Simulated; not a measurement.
# Charge state −1 of Te_Ta in LiTaO3 (R3c), part 2 of 2

One charge state (−1) of a substitutional impurity in LiTaO3 (R3c), run in a cell of 80 host atoms with 1 Ta taken out and 1 Te put in.

Plane-wave PAW DFT, PBEsol; relaxation and single points of a defect supercell at fixed charge in a uniform background.

So far: Starting point; Relaxation, PBEsol.

## (3) Single point

Level of this step: plane-wave PAW DFT, PBEsol; single point of a charged defect supercell on the structure relaxed with PBEsol.

The relaxed structure is kept and the sampling changed to a 2×2×2 shifted mesh. This run also reports how far each state near the gap is spread.

The sampling is now a 2×2×2 shifted mesh.

File qm1.point/input.yaml:

```yaml
crystal:
  checkpoint: "../qm1.relax.run"
  host: checkpoint
total_charge: -1
basis:
  ecutwfc: 420
  xc_grid: 2
hamiltonian:
  xc: pbesol
kpoints:
  mp_grid: { grid: [2, 2, 2], shift: [0.5, 0.5, 0.5] }
scf:
  occupations: { method: fermi_dirac, width: 0.01 }
  max_iter: 80
output:
  forces: true
  eigenvalues: true
  charged_corrections:
    epsilon: [5.06, 5.06, 5.17]
    static_epsilon: [42.66, 42.66, 37.55]
    defect_position: [0.499596, 0.499596, 0.499596]
  eigenstates: { localisation: true }
  populations: true
  band_densities: [{ bands: [v1, v1] }, { bands: [c1, c1] }]
  write_density: true
  write_potential: true
  volumetric_format: npy
checkpoint:
  read: "../qm1.relax.run"
  write: "../qm1.point.run"
  compress: false
  write_wavefunctions: false
  write_every: 100000
```

Run with:

```console
$ dft run input.yaml --threads 4 --pin off --max-ram 7536MiB --backend cpu --events-out ev --progress --plain --runs-dir out
```

Numbers of over 12 decimals in the logs are rounded to 6 here.

What it wrote:

```text
[...]
crystal.checkpoint: the structure is that of <dir>, a `relax` run, at its step 10: its result, under pbesol at a charge of -1 e; 80 atoms read, 0 with a starting moment; crystal.structure_sha256 for this input is
[...]
Crystal: 80 atoms, lattice volume = 840.170 Å³
Basis set: ecut = 420 eV, 16399 PW (Γ), exchange–correlation on 150×150×150 points (8 copies of the dense FFT grid, shifted against one another)
Bands: 354, of which v1, the nominal top of the filled ones, is band 274 counted from 1 (273 counted from 0)
Symmetry: 1 space group operations
[...]
k-points: 4 of 8 (time reversal used)
[...]
SCF iter   7: F=-184248.430401 eV  HF=-184248.430401 eV  |F-HF|=4.95e-9  |Δ(HF+E_count)|=   5.55e-8  Δρ=1.35e-6  dr2=1.87e-8  ethr=1.82e-11  ⟨swp⟩=11.2  Hψ=8775  notcnv=0
SCF 1 converged in 7 iterations: F = -184248.430401 eV  dr2 = 1.87e-8
[...]
SCF converged after 7 iterations
Free energy (F): -184248.430401 eV
[...]
Internal energy: -184248.430401 eV  (E = F + TS)
E sigma→0 (E₀):  -184248.430401 eV
Fermi energy:    10.535968 eV
[...]
--- Forces (eV/Å), atoms counted from 1 ---
  atom   1  Li     0.00028245    -0.00078370     0.00554711
  atom   2  Li     0.00087965     0.00068209     0.01768410
  atom   3  Te     0.01926287    -0.00570941     0.00566808
  [... 11 atoms left out ...]
  atom  15  O      0.00707600    -0.02559670    -0.02769885
  [... 14 atoms left out ...]
  atom  30  O     -0.03321183     0.00044704    -0.03150182
  atom  31  Li     0.00230286    -0.00097863     0.00333533
  [... 5 atoms left out ...]
  atom  37  O      0.01572539     0.02361498     0.03348728
  [... 11 atoms left out ...]
  atom  49  O      0.02085589     0.02481162    -0.02628913
  [... 1 atom left out ...]
  atom  51  Li    -0.00405387     0.00607113     0.00584535
  [... 4 atoms left out ...]
  atom  56  O     -0.03576808     0.00043663     0.03138750
  [... 11 atoms left out ...]
  atom  68  O      0.01441937    -0.01677628     0.03535825
  [... 12 atoms left out ...]
  max |Σ_I F_I| component: 7.91e-5 eV/Å
[...]
F Makov-Payne    = n/a  (the rows are of the electrons' constant alone; dft place-levels tells what screens the charge)
[...]
--- Band table (eV) ---
[...]
[... further k-points left out ...]
--- Löwdin populations: 80 sites ---
  site symbol       q [e]
     0     Li      2.2856
     1     Li      2.2867
     2     Te     14.0088
  [... 11 atoms left out ...]
    14      O      6.7748
  [... 14 atoms left out ...]
    29      O      6.7764
    30     Li      2.2896
  [... 5 atoms left out ...]
    36      O      6.8413
  [... 11 atoms left out ...]
    48      O      6.7758
  [... 1 atom left out ...]
    50     Li      2.2897
  [... 4 atoms left out ...]
    55      O      6.8404
  [... 11 atoms left out ...]
    67      O      6.8418
  [... 12 atoms left out ...]
  spilling = 0.005549 (of n_electrons = 548.000000)
--- Band densities, each state counted as filled ---
  window                                       electrons  max residual (eV)  cut levels
  bands: [v1, v1]                               2.000000             2.8e-9           0
  bands: [c1, c1]                               2.000000             7.4e-5           0
```

Elapsed: 1.9 min, on 4 threads of Arm Neoverse V1, shared host; peak memory 5 GiB; 7.5 min of CPU time.

The column dr2 measures how far the density is from self-consistency, as an energy; F and HF (Harris–Foulkes) agree once it is small.

Under PBEsol at a 2×2×2 shifted mesh the largest force component on this structure is 0.14 eV/Å, so it isn't at rest in these settings.

From eigenstates.tsv, first k-point; energies on the run's zero. The participation number counts the atoms that a state is spread over, of 80; bands count from 0.

```
spin  band  energy (eV)  occupation  participation  largest share on  share
both   268        7.505        2.00           37.2               O40   0.05
both   269        7.559        2.00           28.9               O15   0.06
both   270        7.565        2.00           30.0               O56   0.06
both   271        7.659        2.00           44.8               O68   0.04
both   272        7.660        2.00           42.9               O39   0.04
both   273        9.359        2.00           11.4               Te3   0.18
both   274       11.679        0.00           23.6               Ta4   0.10
both   275       11.684        0.00           25.5              Ta74   0.08
both   276       11.765        0.00           28.6              Ta74   0.08
both   277       11.839        0.00           27.8              Ta73   0.09
both   278       11.923        0.00           33.6              Ta73   0.06
```

Under PBEsol at the first k-point of a 2×2×2 shifted mesh, the highest filled state is spread over 11 of 80 atoms, and the lowest empty one, 2.32 eV above it, is spread over 24 of 80 atoms.

Valence electrons by atom (Löwdin), nearest atoms first, with the excess over far atoms of the same element, which can also hold differences between inequivalent host sites (the log counts sites from 0):

```csv
atom,distance from the centre (Å),electrons,excess
Te3,0.04,14.009,-
O56,2.05,6.840,0.096
O37,2.06,6.841,0.097
O68,2.06,6.842,0.097
O15,2.21,6.775,0.030
O49,2.21,6.776,0.031
O30,2.22,6.776,0.032
Li2,2.94,2.287,0.002
```

Smooth density of the highest filled band in the ac plane at fractional y = 0.500, through the centre, with atoms of Te and Ta within 0.45 Å of it.

Ten even steps from '0' (-0.08 Å⁻³) to '9' (0.11 Å⁻³), each cell a mean:
```
4444444444444444444444444444444
4444444444444444444444444444444
4444444444444444444444444444444
4444444444444444444444444444444
4444444444544444444444444444444
4444444444444444444444444444444
4444444444456444444444444444444
4444444444469644444444444444444
4444444444444444444444444444444
4444444444445655444444444444444
4444444444457965654444444444444
4444444444446950265444444444444
4444444444444794267444444444444
4444444444444479998544444444444
4444444444444445566544444444444
4444444444444444444444444444444
4444444444444444467544444444444
4444444444444444445544444444444
4444444444444444444444444444444
4444444444444444444444444444444
4444444444444444444444444444444
4444444444444444444444444444444
4444444444444444444444444444444
4444444444444444444444444444444
```
Columns run along a (10.9 Å), rows up along c (10.9 Å). Atoms in or near the plane, at fractional coordinates: Te at (0.50, 0.50), Ta at (0.50, 0.00), Ta at (0.00, 0.50), Ta at (0.00, 0.00).

Smooth density of the lowest empty band in the ac plane at fractional y = 0.500, through the centre, with atoms of Te and Ta within 0.45 Å of it.

Ten steps, logarithmic in the rise over the least value, from '0' (0.00 × 1e-2 Å⁻³) to '9' (4.45 × 1e-2 Å⁻³), each cell a mean:
```
7787520000124677799741000124689
8677631000012356689863000013468
6535532000000123356653101101245
3222321000000011134543101110012
1112110000000000024432101121100
0123100000111000002321001232100
0012100000111000000110001244200
1000000000000000000000000134432
4210000000000000000000001234345
7631000000000000000000000246766
8863100000001100000000000136897
7774200000001100000000000013677
8886310000000110000000000113589
8788530000000011111000000012468
5456641000000000111000000000235
2245532000000000000000000111012
1345431111100000000000000122100
0245421012321000001100000023210
0012210001353100000100000012210
0000000001234210000000000112221
4210010002343333210000001222245
7631001002467755432000001345547
9864100001469987754200001247887
7886310001247987776420000135897
```
Columns run along a (10.9 Å), rows up along c (10.9 Å). Atoms in or near the plane, at fractional coordinates: Te at (0.50, 0.50), Ta at (0.50, 0.00), Ta at (0.00, 0.50), Ta at (0.00, 0.00).

Valence density in the ac plane at fractional y = 0.500, through the centre, with atoms of Te and Ta within 0.45 Å of it. It is the smooth field of the valence electrons, not physical close to the nuclei.

Ten steps, logarithmic in the rise over the least value, from '_' (0 e/Å³) to '@' (14 e/Å³), each cell a mean:
```
####**--....______..::::::--**######++::..______..::::::::++**
++**++--....________........--++****==::..________....::..::==
::----::..________________....::------..______________........
::====--..________....________::--==--::..__________________..
::==++++--..____..::--::..____..--++++==::______....::..______
..--==++==::..__..--++++==::____::==++++--..____..--====::..__
__..::----::..____::++****==::____..------::____..--++**++--..
______......______..--==++==::..______......______::==++++==::
..__________________..::------::____________________::--====::
--..__________________..--====--::..________________..::==++==
**==::....________......--**%%%%**--....________......::++**##
####++::....____........::++%%@@@@**--....______..::::::==**##
####**--....______..::::::--**%%@@%%==::..______..::::::::++**
++**++--....________........::++****==::..________....::..::==
::----::..__________________..::----::::..____________........
::====--..____________________..------::..__________________..
::==++++--..______..::....____..--++++==::______....::..______
..--==++==::..__..::====--..____::==**++==..____..--====::..__
__..::----::..____::==**++==::____::==++==::____..--++**++--..
______......______..--++**++--..____..::::::______::==++++==::
..__________________..::====--::____________________::--====::
--..__________________..--==++==::..________________..::==++==
**==::....________......--**####**--....__________....::++**##
####++::....______..::::::++######**--....______..::::::==**##
```
Columns run along a (10.9 Å), rows up along c (10.9 Å). Atoms in or near the plane, at fractional coordinates: Te at (0.50, 0.50), Ta at (0.50, 0.00), Ta at (0.00, 0.50), Ta at (0.00, 0.00).

From the caveats of place-levels on the PBEsol run of this state at a 2×2×2 shifted mesh, each cut to its opening words:

- charge −1: it parts from the run at its places by a charge that spreads by about 1.6 Å along one vector (1.5 Å or more is wide), by its potential at epsilon [5.06, 5.06, [...]
- charge −1: its displacements don't fall off away from the defect: farther atoms stand 0.035 Å off the host's places

## (4) Outcome

- charge: −1
- total moment: none, the run has no spin polarisation
- energy gained in the first finished relaxation of this state as set up: 2.86 eV, from the randomly displaced start
- largest displacement from the ideal sites: 0.18 Å
- neighbours of Te3: O 2.03, O 2.04, O 2.04, O 2.24, O 2.24, O 2.25 Å
- move of Te3 off its site: 0.03 Å
- highest filled state at the first k-point: spread over 11 of 80 atoms
- lowest empty state at the first k-point: 2.32 eV above it, spread over 24 of 80 atoms

What this shows: At charge −1 the cell relaxes by 2.86 eV from its start (a figure that depends in part on that start) in its first finished relaxation; after the last one (PBEsol) atoms stand up to 0.18 Å from the ideal sites; at the first k-point the highest filled state is spread over 11 of 80 atoms and the lowest empty one lies 2.32 eV above it. place-levels (PBEsol) holds charge −1 at 0 μB, and puts (0/−1) at 2.09 eV above the valence top, with a gap of 3.85 eV. The energy fell by 2.857 eV from the randomly displaced start; against the sites as typed, O15 ends farthest off, by 0.18 Å, once the mean shift is taken out. Against a neutral run at the same places, place-levels reads the difference in charge as wide (1.63 Å where it is widest against the cell, wide from 1.47 Å); the carrier so read can be that of either run. Limits: PBEsol makes the gap too small and tends to spread out bound carriers; spin–orbit coupling, which can matter with heavy atoms, is left out; force components of up to 0.14 eV/Å remain in a run at the final settings.

[Logs are printed without paths, hosts, clocks, repeated set-up lines and the standing remarks that a program may print on its own settings, such as how far it seeks lower states.]

[Hosts, paths, dates, database ids (printed as entryN), source tags and the programs' standing remarks are cut or masked in the printed files.]

[A defect's name tells the site on which it was built; relaxed atoms can leave that site.]

[For some hosts the program warned that the k-mesh of the response run may be too coarse for force constants and the static dielectric constant; such warnings are not shown here.]
